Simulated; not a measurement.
**MgF2 (P4_2/mnm): Sb_F, q = +1**

Wanted: the geometry of Sb_F at charge +1 in MgF2 (P4_2/mnm), and the states that it brings. We take a cell of 72 host atoms with 1 F taken out and 1 Sb put in.

Calculated with an electronic-structure code; plane-wave PAW DFT, PBEsol; relaxation and single points of a defect supercell at fixed charge in a uniform background.

### Step 1. The structure

The cell holds 72 atoms: 24 Mg, 47 F and 1 Sb. Cell: a = 9.279 Å, b = 9.279 Å, c = 9.191 Å, α = 90.0°, β = 90.0°, γ = 90.0°. It derives from MgF2 (space group P4_2/mnm). Nearest the centre at fractional (0.402, 0.598, 0.500): Sb28 at 0.00 Å, Mg25 at 1.99 Å, Mg62 at 2.00 Å, Mg68 at 2.00 Å, F48 at 2.58 Å, F35 at 2.82 Å, F9 at 2.82 Å, F29 at 2.82 Å. The cell carries charge +1.

As a file:

```xyz
72
Lattice="9.2787 0.0000 0.0000 0.0000 9.2787 0.0000 0.0000 0.0000 9.1909" Properties=species:S:1:pos:R:3 pbc="T T T"
Mg    2.3197    2.3197    1.5318
Mg    0.0000    0.0000    0.0000
F     3.2315    3.2315    0.0000
F     3.7276    0.9118    1.5318
F     1.4079    1.4079    0.0000
F     0.9118    3.7276    1.5318
Mg    2.3197    2.3197    4.5955
Mg    0.0000    0.0000    3.0636
F     3.2315    3.2315    3.0636
F     3.7276    0.9118    4.5955
F     1.4079    1.4079    3.0636
F     0.9118    3.7276    4.5955
Mg    2.3197    2.3197    7.6591
Mg    0.0000    0.0000    6.1273
F     3.2315    3.2315    6.1273
F     3.7276    0.9118    7.6591
F     1.4079    1.4079    6.1273
F     0.9118    3.7276    7.6591
Mg    2.3197    6.9591    1.5318
Mg    0.0000    4.6394    0.0000
F     3.2315    7.8709    0.0000
F     3.7276    5.5512    1.5318
F     1.4079    6.0472    0.0000
F     0.9118    8.3669    1.5318
Mg    2.3197    6.9591    4.5955
Mg    0.0000    4.6394    3.0636
F     3.2315    7.8709    3.0636
Sb    3.7276    5.5512    4.5955
F     1.4079    6.0472    3.0636
F     0.9118    8.3669    4.5955
Mg    2.3197    6.9591    7.6591
Mg    0.0000    4.6394    6.1273
F     3.2315    7.8709    6.1273
F     3.7276    5.5512    7.6591
F     1.4079    6.0472    6.1273
F     0.9118    8.3669    7.6591
Mg    6.9591    2.3197    1.5318
Mg    4.6394    0.0000    0.0000
F     7.8709    3.2315    0.0000
F     8.3669    0.9118    1.5318
F     6.0472    1.4079    0.0000
F     5.5512    3.7276    1.5318
Mg    6.9591    2.3197    4.5955
Mg    4.6394    0.0000    3.0636
F     7.8709    3.2315    3.0636
F     8.3669    0.9118    4.5955
F     6.0472    1.4079    3.0636
F     5.5512    3.7276    4.5955
Mg    6.9591    2.3197    7.6591
Mg    4.6394    0.0000    6.1273
F     7.8709    3.2315    6.1273
F     8.3669    0.9118    7.6591
F     6.0472    1.4079    6.1273
F     5.5512    3.7276    7.6591
Mg    6.9591    6.9591    1.5318
Mg    4.6394    4.6394    0.0000
F     7.8709    7.8709    0.0000
F     8.3669    5.5512    1.5318
F     6.0472    6.0472    0.0000
F     5.5512    8.3669    1.5318
Mg    6.9591    6.9591    4.5955
Mg    4.6394    4.6394    3.0636
F     7.8709    7.8709    3.0636
F     8.3669    5.5512    4.5955
F     6.0472    6.0472    3.0636
F     5.5512    8.3669    4.5955
Mg    6.9591    6.9591    7.6591
Mg    4.6394    4.6394    6.1273
F     7.8709    7.8709    6.1273
F     8.3669    5.5512    7.6591
F     6.0472    6.0472    6.1273
F     5.5512    8.3669    7.6591
```

Known beforehand: the electronic dielectric constant, (2.03, 2.03, 2.06), and the static one, (5.73, 5.73, 4.84), from a response run on this crystal (DFPT, PBEsol) at that run's own cell.

The cell's shortest repeat is 9.2 Å.

The total moment is held at 1 μB.

### Step 2. Relaxing the atoms, PBEsol

Each atom starts 0.05 Å or so off its site in a random direction: a symmetric start keeps its symmetry, and would miss off-centre moves and Jahn–Teller distortions. Forces are taken at one point at (¼, ¼, ¼). The cell holds 1 electron fewer than the neutral one, with a uniform background that keeps it neutral on the whole. The electron count is odd, so at least one spin is unpaired; this run locks the moment at 1 μB.

Input file qp1_M1.relax/input.yaml:

```yaml
crystal:
  lattice:
    - [4.63936861, 0.0, 0.0]
    - [0.0, 4.63936861, 0.0]
    - [0.0, 0.0, 3.06364118]
  atoms:
    - { symbol: Mg, position: [0.5, 0.5, 0.5] }
    - { symbol: Mg, position: [0.0, 0.0, 0.0] }
    - { symbol: F, position: [0.69653738, 0.69653738, 0.0] }
    - { symbol: F, position: [0.80346262, 0.19653738, 0.5] }
    - { symbol: F, position: [0.30346262, 0.30346262, 0.0] }
    - { symbol: F, position: [0.19653738, 0.80346262, 0.5] }
  supercell: [2, 2, 3]
  defects: [{ substitution: { at: 27, symbol: Sb } }]
total_charge: 1
basis:
  ecutwfc: 420
  xc_grid: 2
hamiltonian:
  xc: pbesol
  pseudopotentials: { kind: paw, paw: { folder: soft_1 }, xc_functional: pbe }
kpoints:
  mp_grid: { grid: [1, 1, 1], shift: [0.25, 0.25, 0.25] }
magnetization:
  spin_polarized: true
  initial_magnetization: 1
  spin_locking: { lock_magnetization: hard }
scf:
  occupations: { method: fixed }
  max_iter: 100
output:
  forces: true
  charged_corrections: { epsilon: [2.03, 2.03, 2.06], static_epsilon: [5.73, 5.73, 4.84] }
relax:
  f_tol: 0.02
  max_steps: 80
  random_displacement: { amplitude: 0.05, seed: 7308 }
checkpoint:
  write: "../qp1_M1.relax.run"
  compress: false
  write_wavefunctions: true
  write_every: 100000
```

Started as:

```sh
dft run input.yaml --threads 4 --pin off --max-ram 15073MiB --backend cpu --events-out ev --progress --plain --runs-dir out
```

Numbers of over 12 decimals in the logs are rounded to 6 here.

Output:

```text
[... repeated set-up lines and file paths are left out, and long positions are rounded to six places ...]
Engine: dft, x86_64-unknown-linux-gnu
Pseudopotentials: kind: paw
Pseudopotential: Mg, paw, valence charge 10, recommended cutoff 420 eV (normal), soft_1/Mg.paw
Pseudopotential: F, paw, valence charge 7, recommended cutoff 420 eV (normal), soft_1/F.paw
Pseudopotential: Sb, paw, valence charge 15, recommended cutoff 420 eV (normal), soft_1/Sb.paw
Functional definition: PBEsol
  exchange = pbesol_x
  correlation = pbesol_c
Crystal: 72 atoms, lattice volume = 791.292 Å³
Basis set: ecut = 420 eV, 15483 PW (Γ), exchange–correlation on 128×128×128 points (8 copies of the dense FFT grid, shifted against one another)
Bands: 364, of which v1, the nominal top of the filled ones, is band 292 counted from 1 (291 counted from 0)
Symmetry: 1 space group operations
k-points: 1
Non-local potential: Mg, projectors of the file, l = 0: 3, l = 1: 2, l = 2: 1
Non-local potential: F, projectors of the file, l = 0: 2, l = 1: 2, l = 2: 1
Non-local potential: Sb, projectors of the file, l = 0: 2, l = 1: 2, l = 2: 2, l = 3: 1
PAW form: soft (Blöchl's): semilocal exchange-correlation on the pseudo side does not see the compensation charge
PAW frozen core: Mg, regenerated for the run's functional, and the local potential with it (the file was generated under x = pbe(κ = 0.804, μ = 0.219515), c = pbe(β = 0.066725))
PAW frozen core: F, regenerated for the run's functional, and the local potential with it (the file was generated under x = pbe(κ = 0.804, μ = 0.219515), c = pbe(β = 0.066725))
PAW frozen core: Sb, regenerated for the run's functional, and the local potential with it (the file was generated under x = pbe(κ = 0.804, μ = 0.219515), c = pbe(β = 0.066725))
PAW one-centre angular grid: Mg, 110 points (default); XC on 64 Gauss nodes
PAW one-centre angular grid: F, 110 points (default); XC on 64 Gauss nodes
PAW one-centre angular grid: Sb, 590 points (default); XC on 64 Gauss nodes
Initial density: superposition of atomic densities (chi_scale 0.1, normalization cell, long waves 17 % of neutral atoms scaled as one to the charged cell's electrons (reshape's long-wave potential 1.17 eV rms, cloud 1.98 Å wide))
Starting moments: Σ|m| = 1 μB on 72 of 72 sites
Initial wavefunctions: pseudopotential atomic-orbital guess
Functional: x = pbesol(κ = 0.804, μ = 0.123457), c = pbesol(β = 0.046)
SCF iter   1: F=—  HF=-90074.154331 eV  |F-HF|=—  |Δ(HF+E_count)|=         —  Δρ=7.00e-2 (↑6.55e-2 ↓7.00e-2)  dr2=1.80e2  dr2_m=3.12e-1  M=1.000 μB ∫|m|=1.049 μB  β_m=0.30  ethr=3.10e-3  ⟨swp⟩=6.0  Hψ=2988  notcnv=0  defer=134
preconditioner: auto → Resta (q_TF=auto, 2.593 Å⁻¹)  ε∞=3.1  [insulator: Δε(μ)=0.124 eV  Ē_g=17.660 eV  n_scr=250 (ndim 8)  ℏωp=25.8 eV  f_vac=0.004  ε∞_Penn≈3.1]
spin=Collinear: Resta preconditioning applied to the charge; magnetization (m = ρ↑ − ρ↓) channel mixes plain (no charge-response kernel on spin).
SCF iter   2: F=—  HF=-90037.925770 eV  |F-HF|=—  |Δ(HF+E_count)|=    3.62e1  Δρ=3.94e-2 (↑3.60e-2 ↓3.94e-2)  dr2=4.79e1  dr2_m=2.13e-1  M=1.000 μB ∫|m|=1.062 μB  β_m=0.41  ethr=3.10e-3  ⟨swp⟩=3.0  Hψ=1330  notcnv=0  defer=141
SCF iter   3: F=—  HF=-90027.899634 eV  |F-HF|=—  |Δ(HF+E_count)|=    1.00e1  Δρ=2.08e-2 (↑1.83e-2 ↓2.08e-2)  dr2=9.96e0  dr2_m=2.21e-1  M=1.000 μB ∫|m|=1.136 μB  β_m=0.47  ethr=3.10e-3  ⟨swp⟩=3.0  Hψ=1328  notcnv=0  defer=141
SCF iter   4: F=—  HF=-90026.067119 eV  |F-HF|=—  |Δ(HF+E_count)|=    1.83e0  Δρ=8.74e-3 (↑8.36e-3 ↓8.74e-3)  dr2=2.43e0  dr2_m=6.27e-2  M=1.000 μB ∫|m|=1.110 μB  β_m=0.61  ethr=1.71e-3  ⟨swp⟩=2.0  Hψ=1103  notcnv=0  defer=141
SCF iter   5: F=—  HF=-90025.597107 eV  |F-HF|=—  |Δ(HF+E_count)|=   4.70e-1  Δρ=2.84e-3 (↑2.76e-3 ↓2.84e-3)  dr2=2.59e-1  dr2_m=1.54e-3  M=1.000 μB ∫|m|=1.083 μB  β_m=0.64  ethr=4.16e-4  ⟨swp⟩=3.0  Hψ=1053  notcnv=0  defer=141
SCF iter   6: F=—  HF=-90025.672381 eV  |F-HF|=—  |Δ(HF+E_count)|=   7.53e-2  Δρ=6.21e-3 (↑6.21e-3 ↓4.50e-3)  dr2=1.04e0  dr2_m=9.11e-3  M=1.000 μB ∫|m|=1.204 μB  β_m=0.49  ethr=4.44e-5  ⟨swp⟩=3.0  Hψ=1168  notcnv=0  defer=141  recentre
SCF iter   7: F=—  HF=-90025.595428 eV  |F-HF|=—  |Δ(HF+E_count)|=   7.70e-2  Δρ=1.11e-3 (↑1.11e-3 ↓1.10e-3)  dr2=2.52e-2  dr2_m=3.07e-3  M=1.000 μB ∫|m|=1.134 μB  β_m=0.54  ethr=4.44e-5  ⟨swp⟩=3.0  Hψ=888  notcnv=0  defer=141
SCF iter   8: F=—  HF=-90025.615751 eV  |F-HF|=—  |Δ(HF+E_count)|=   2.03e-2  Δρ=2.53e-3 (↑2.53e-3 ↓1.95e-3)  dr2=1.87e-2  dr2_m=3.30e-2  M=1.000 μB ∫|m|=1.443 μB  β_m=0.54  ethr=4.32e-6  ⟨swp⟩=3.0  Hψ=1134  notcnv=0  defer=141
SCF iter   9: F=—  HF=-90025.667197 eV  |F-HF|=—  |Δ(HF+E_count)|=   5.14e-2  Δρ=3.58e-3 (↑3.58e-3 ↓2.67e-3)  dr2=1.14e-1  dr2_m=5.22e-2  M=1.000 μB ∫|m|=1.740 μB  β_m=0.77  ethr=3.21e-6  ⟨swp⟩=3.0  Hψ=1279  notcnv=0  defer=141  recentre
SCF iter  10: F=—  HF=-90025.683023 eV  |F-HF|=—  |Δ(HF+E_count)|=   1.58e-2  Δρ=2.31e-3 (↑2.31e-3 ↓1.34e-3)  dr2=2.78e-2  dr2_m=1.90e-2  M=1.000 μB ∫|m|=1.657 μB  β_m=0.79  ethr=3.21e-6  ⟨swp⟩=4.0  Hψ=1424  notcnv=0  defer=141
SCF iter  11: F=—  HF=-90025.719525 eV  |F-HF|=—  |Δ(HF+E_count)|=   3.65e-2  Δρ=1.01e-3 (↑1.01e-3 ↓4.71e-4)  dr2=1.61e-2  dr2_m=1.18e-3  M=1.000 μB ∫|m|=1.721 μB  β_m=0.73  ethr=3.21e-6  ⟨swp⟩=4.0  Hψ=1660  notcnv=0  defer=141
SCF iter  12: F=—  HF=-90025.725369 eV  |F-HF|=—  |Δ(HF+E_count)|=   5.84e-3  Δρ=8.07e-4 (↑8.07e-4 ↓7.00e-4)  dr2=1.83e-2  dr2_m=5.62e-4  M=1.000 μB ∫|m|=1.772 μB  β_m=0.86  ethr=2.76e-6  ⟨swp⟩=3.0  Hψ=1350  notcnv=0  defer=141
SCF iter  13: F=—  HF=-90025.719155 eV  |F-HF|=—  |Δ(HF+E_count)|=   6.21e-3  Δρ=7.47e-4 (↑7.31e-4 ↓7.47e-4)  dr2=7.02e-3  dr2_m=2.64e-3  M=1.000 μB ∫|m|=1.827 μB  β_m=0.78  ethr=2.76e-6  ⟨swp⟩=3.0  Hψ=1277  notcnv=0  defer=141
SCF iter  14: F=—  HF=-90025.722995 eV  |F-HF|=—  |Δ(HF+E_count)|=   3.84e-3  Δρ=2.28e-4 (↑1.92e-4 ↓2.28e-4)  dr2=1.45e-4  dr2_m=2.90e-4  M=1.000 μB ∫|m|=1.830 μB  β_m=0.89  ethr=1.20e-6  ⟨swp⟩=3.0  Hψ=1489  notcnv=0  defer=141
SCF iter  15: F=—  HF=-90025.723946 eV  |F-HF|=—  |Δ(HF+E_count)|=   9.51e-4  Δρ=1.72e-4 (↑5.59e-5 ↓1.72e-4)  dr2=2.66e-4  dr2_m=6.28e-5  M=1.000 μB ∫|m|=1.808 μB  β_m=0.95  ethr=2.49e-8  ⟨swp⟩=4.0  Hψ=1859  notcnv=0  defer=141
SCF iter  16: F=—  HF=-90025.723974 eV  |F-HF|=—  |Δ(HF+E_count)|=   2.76e-5  Δρ=1.49e-4 (↑1.49e-4 ↓2.60e-5)  dr2=1.79e-4  dr2_m=4.84e-5  M=1.000 μB ∫|m|=1.807 μB  β_m=0.97  ethr=2.49e-8  ⟨swp⟩=3.0  Hψ=1582  notcnv=0  defer=141
[...]
relax step  18: F+E_penalty+E_count = -90037.31308198 eV  Δ(F+E_penalty+E_count) = -1.720e-1 eV  max|allowed force component| = 3.407e-1 eV/Å  Δτ_max = 0.1956 Å  (7 SCF iters, dr2 threshold 4.92e-5 eV, accepted)
relax step  19: F+E_penalty+E_count = -90037.38843586 eV  Δ(F+E_penalty+E_count) = -7.535e-2 eV  max|allowed force component| = 5.612e-1 eV/Å  Δτ_max = 0.1931 Å  (6 SCF iters, dr2 threshold 5.34e-5 eV, accepted)
relax step  20: F+E_penalty+E_count = -90037.44824169 eV  Δ(F+E_penalty+E_count) = -5.981e-2 eV  max|allowed force component| = 3.229e-1 eV/Å  Δτ_max = 0.0613 Å  (6 SCF iters, dr2 threshold 1.00e-4 eV, accepted)
relax step  21: F+E_penalty+E_count = -90037.47070132 eV  Δ(F+E_penalty+E_count) = -2.246e-2 eV  max|allowed force component| = 2.162e-1 eV/Å  Δτ_max = 0.0296 Å  (5 SCF iters, dr2 threshold 3.45e-5 eV, accepted)
relax step  22: F+E_penalty+E_count = -90037.45612626 eV  Δ(F+E_penalty+E_count) = +1.458e-2 eV  max|allowed force component| = 3.734e-1 eV/Å  Δτ_max = 0.2000 Å  (6 SCF iters, dr2 threshold 1.55e-5 eV, rejected (line search))
relax step  23: F+E_penalty+E_count = -90037.49600874 eV  Δ(F+E_penalty+E_count) = -2.531e-2 eV  max|allowed force component| = 5.708e-2 eV/Å  Δτ_max = 0.0864 Å  (9 SCF iters, accepted)
SCF iter   1: F=—  HF=-90037.498612 eV  |F-HF|=—  |Δ(HF+E_count)|=         —  Δρ=7.12e-4 (↑7.05e-4 ↓7.12e-4)  dr2=8.91e-3  dr2_m=5.20e-5  M=1.000 μB ∫|m|=1.059 μB  β_m=0.30  ethr=1.84e-5  ⟨swp⟩=5.0  Hψ=1545  notcnv=0  defer=141
SCF iter   2: F=—  HF=-90037.497335 eV  |F-HF|=—  |Δ(HF+E_count)|=   1.28e-3  Δρ=4.91e-4 (↑4.84e-4 ↓4.91e-4)  dr2=3.92e-3  dr2_m=2.36e-5  M=1.000 μB ∫|m|=1.059 μB  β_m=0.58  ethr=1.53e-6  ⟨swp⟩=2.0  Hψ=1318  notcnv=0  defer=141
SCF iter   3: F=—  HF=-90037.496559 eV  |F-HF|=—  |Δ(HF+E_count)|=   7.76e-4  Δρ=7.24e-5 (↑7.12e-5 ↓7.24e-5)  dr2=9.60e-5  dr2_m=4.71e-7  M=1.000 μB ∫|m|=1.059 μB  β_m=0.71  ethr=6.72e-7  ⟨swp⟩=2.5  Hψ=1182  notcnv=0  defer=141
SCF iter   4: F=—  HF=-90037.498418 eV  |F-HF|=—  |Δ(HF+E_count)|=   1.86e-3  Δρ=3.03e-5 (↑3.01e-5 ↓3.03e-5)  dr2=1.53e-5  dr2_m=2.22e-8  M=1.000 μB ∫|m|=1.059 μB  β_m=0.64  ethr=1.65e-8  ⟨swp⟩=2.0  Hψ=1177  notcnv=0  defer=134
SCF iter   5: F=—  HF=-90037.498416 eV  |F-HF|=—  |Δ(HF+E_count)|=   2.52e-6  Δρ=7.68e-6 (↑7.68e-6 ↓7.67e-6)  dr2=1.11e-6  dr2_m=9.65e-9  M=1.000 μB ∫|m|=1.059 μB  β_m=0.78  ethr=2.63e-9  ⟨swp⟩=2.0  Hψ=1129  notcnv=0  defer=134
SCF iter   6: F=-90037.498416 eV  HF=-90037.498416 eV  |F-HF|=5.91e-9  |Δ(HF+E_count)|=   3.43e-7  Δρ=2.12e-6 (↑2.10e-6 ↓2.12e-6)  dr2=9.71e-8  dr2_m=5.49e-10  M=1.000 μB ∫|m|=1.059 μB  ethr=1.72e-11  ⟨swp⟩=3.0  Hψ=2887  notcnv=0
SCF 24 converged in 6 iterations: F = -90037.498416 eV  dr2 = 9.71e-8
relax step  24: F+E_penalty+E_count = -90037.49841629 eV  Δ(F+E_penalty+E_count) = -2.408e-3 eV  max|allowed force component| = 1.423e-2 eV/Å  Δτ_max = 0.0185 Å  (6 SCF iters, accepted)
NSCF: frozen V_eff on 1 k-points
the band table was solved once a step of the walk had ended and its energy, with any forces and stress, was formed, with the checks that follow a solve (2983 applications of the Hamiltonian). They found nothing against the state; [...]
SCF converged after 6 iterations
Stability checked in part: among states of this total moment the steps that led to this state did not find it unstable. No probe was made; neither looks for a lower state of another moment (fixed_total_moment; see scf.lower_state_search)
Magnetization: 1.0000 μB (292.0000 up, 291.0000 down)
Absolute magnetization: 1.0583 μB (∫|ρ↑−ρ↓|, with the PAW one-centre terms)
Spin contamination: 0.0024 ħ² per cell (⟨S²⟩ above its minimum at these occupations)
Per-site moments (μB) at R_I (Å): [(0.000164357, 0.819121), (1.2446463817553008e-5, 0.814233), (0.000159802, 0.815289), [... 69 left out ...]
Free energy (F): -90037.498416 eV
Harris-Foulkes:  -90037.498416 eV  (|F-HF|=5.91e-9)
Internal energy: -90037.498416 eV  (E = F + TS)
E sigma→0 (E₀):  -90037.498416 eV
Fermi energy:    6.976912 (↑ 6.976912, ↓ 6.487439) eV
--- Per-component energies (eV) ---
  E_band       = -9832.790335
  E_kinetic    = 11216.618937
  E_local      = -66765.419711  (includes V_loc(G=0)·N_el)
  E_nonlocal   = 9191.174271
  E_hartree    = 23434.597671
  E_xc         = -4326.823612
  E_vxc        = -5552.944613  (∫ρ·V_xc dr)
  E_paw        = -20741.401442  (= ΣΔE_a)
  E_vpaw       = -4791.449368  (= ΣTr[D̂ρ^β])
  E_aug_tail   = 0.028121  (compensation charges beyond the density's cutoff)
  E_ewald      = -42050.012007
  E_core_change = 3.739356  (= ΣΔE_core)
  E_smearing   = -0.000000  (= −TS)
  E_closure    = -0.000000  (closes the sum)
  E_deformation_potential = 13.291366  (in the stress; not in F)
  Σ components = -90037.498416   (vs F -90037.498416, Δ=0.00e0)
--- Forces (eV/Å), atoms counted from 1 ---
  atom   1  Mg     0.00065579     0.00230110     0.00164476
  atom   2  Mg     0.00514480    -0.00136454     0.00181426
  [... 12 atoms left out ...]
  atom  15  F     -0.00138605    -0.01063897     0.00329269
  [... 9 atoms left out ...]
  atom  25  Mg    -0.00316836    -0.00289752     0.00455863
  [... 2 atoms left out ...]
  atom  28  Sb    -0.00691040     0.01000504     0.01422956
  atom  29  F      0.00181878    -0.00100531     0.00501761
  [... 3 atoms left out ...]
  atom  33  F     -0.00417537    -0.00802111    -0.00514656
  [... 1 atom left out ...]
  atom  35  F      0.00033048    -0.00238323    -0.00979757
  [... 12 atoms left out ...]
  atom  48  F      0.00756844    -0.00601492     0.00040300
  [... 13 atoms left out ...]
  atom  62  Mg    -0.00363023     0.00278616     0.00812557
  [... 5 atoms left out ...]
  atom  68  Mg    -0.00803678     0.00260050    -0.00696081
  [... 2 atoms left out ...]
  atom  71  F      0.00398832    -0.00074989     0.00370835
  [... 1 atom left out ...]
  max |Σ_I F_I| component: 1.93e-4 eV/Å
--- Charged-cell corrections in eV (Makov–Payne, q = +1.000 e, ε = [5.730, 5.730, 4.840]) ---
  F (periodic)     = -90037.498416  (uncorrected; the corrections below are reported, never added to it)
  E_corr1          = +0.406973  (monopole, q²α_M/2ε̄L, of the cell on which ε is isotropic)
  F Makov-Payne    = -90037.091444  (F + E_corr1; no measured alignment; for a localised charge, not one spread in a band: unchecked)
  no potential alignment in this run, which stands beside a crystal: run the host's input off dft write-host-input, and read the two finished runs by dft place-levels (neither reads a slab, a wire or a sheet, whose cell leaves a vacuum)
--- Band table (eV) ---
  k-point 0 ↑: bands = ["-68.2637", "-68.1465", "-67.9448", "-67.9419", [... 356 left out ...] "18.1244", "18.1893", "18.2476", "18.2727"]
  k-point 0 ↓: bands = ["-68.2647", "-68.1465", "-67.9429", "-67.9418", [... 356 left out ...] "18.1405", "18.2079", "18.2600", "18.2882"]
--- Relaxed structure (24 steps of the walk, 22 accepted, 0 SCFs on fresh bases) ---
  F+E_penalty+E_count = -90037.49841629 eV   max|allowed force component| = 1.423e-2 eV/Å
  atoms:
    - { symbol: Mg, position: [0.257701, 0.248704, 0.162984] }
    - { symbol: Mg, position: [0.007841, 0.001640, 0.000587] }
    [... 12 atoms left out ...]
    - { symbol: F, position: [0.356513, 0.358577, 0.660344] }
    [... 9 atoms left out ...]
    - { symbol: Mg, position: [0.061082, 0.736896, 0.503943] }
    [... 2 atoms left out ...]
    - { symbol: Sb, position: [0.344745, 0.667149, 0.493918] }
    - { symbol: F, position: [0.101159, 0.665383, 0.302572] }
    [... 3 atoms left out ...]
    - { symbol: F, position: [0.355142, 0.863234, 0.693135] }
    [... 1 atom left out ...]
    - { symbol: F, position: [0.111677, 0.654943, 0.696081] }
    [... 12 atoms left out ...]
    - { symbol: F, position: [0.608892, 0.403870, 0.499199] }
    [... 13 atoms left out ...]
    - { symbol: Mg, position: [0.517319, 0.486849, 0.322165] }
    [... 5 atoms left out ...]
    - { symbol: Mg, position: [0.524132, 0.492677, 0.675004] }
    [... 2 atoms left out ...]
    - { symbol: F, position: [0.664493, 0.651886, 0.671662] }
    [... 1 atom left out ...]
```

Run time: 12 min. Hardware: 4 threads of Intel Xeon Platinum 8175M at 2.50GHz (Skylake/Cascade Lake), shared host; peak memory 3.3 GiB; 47 min of CPU time.

Step by step (22 of 24):

```tsv
step	energy less that of the first step (eV)	largest force component (eV/Å)
1	0.0000	12.4125
2	-5.9785	5.6311
3	-8.7836	1.4448
4	-10.0488	0.7338
5	-10.2027	0.6029
6	-10.4163	0.1401
8	-10.4676	0.1589
9	-10.5218	0.1576
10	-10.5834	0.1981
11	-10.6128	0.1281
12	-10.6615	0.3379
13	-10.7293	0.5891
14	-10.8695	0.6881
15	-11.0663	0.6092
16	-11.2427	0.4826
17	-11.4171	0.3272
19	-11.6644	0.5612
20	-11.7242	0.3229
21	-11.7467	0.2162
22	-11.7321	0.3734
23	-11.7720	0.0571
24	-11.7744	0.0142
```

Relaxation steps 7, 22 were tried and not accepted.

The atoms that moved most (Å, from the sites as typed, ahead of the random displacement, the mean shift of all atoms taken out):

```tsv
atom	dx	dy	dz	length
Mg25	-1.752	-0.125	0.035	1.757
Sb28	-0.528	0.636	-0.057	0.829
F29	-0.468	0.124	-0.284	0.561
F35	-0.371	0.027	0.269	0.459
F69	0.255	-0.122	-0.152	0.321
F30	0.069	0.287	-0.014	0.295
F33	0.065	0.136	0.242	0.285
F27	0.224	-0.164	-0.032	0.279
```

The largest force component ends at 0.0142 eV/Å, within the tolerance of 0.02 eV/Å. The energy fell by 11.77 eV, counted from the randomly displaced start.

Neighbours of Sb28 at the end:

```tsv
atom	distance (Å)
F27	2.155
F33	2.583
Mg25	2.712
Mg62	2.803
F35	2.853
Mg68	2.857
F29	2.864
F22	3.137
F34	3.187
```

Among the atoms that came to bonding distance: F27–Sb28 2.16 Å (from 2.82).

(Part 1 of 2 ends here.)

[Logs are printed without paths, hosts, clocks, repeated set-up lines and the standing remarks that a program may print on its own settings, such as how far it seeks lower states.]

[Hosts, paths, dates, database ids (printed as entryN), source tags and the programs' standing remarks are cut or masked in the printed files.]

[A defect's name tells the site on which it was built; relaxed atoms can leave that site.]

[For some hosts the program warned that the k-mesh of the response run may be too coarse for force constants and the static dielectric constant; such warnings are not shown here.]
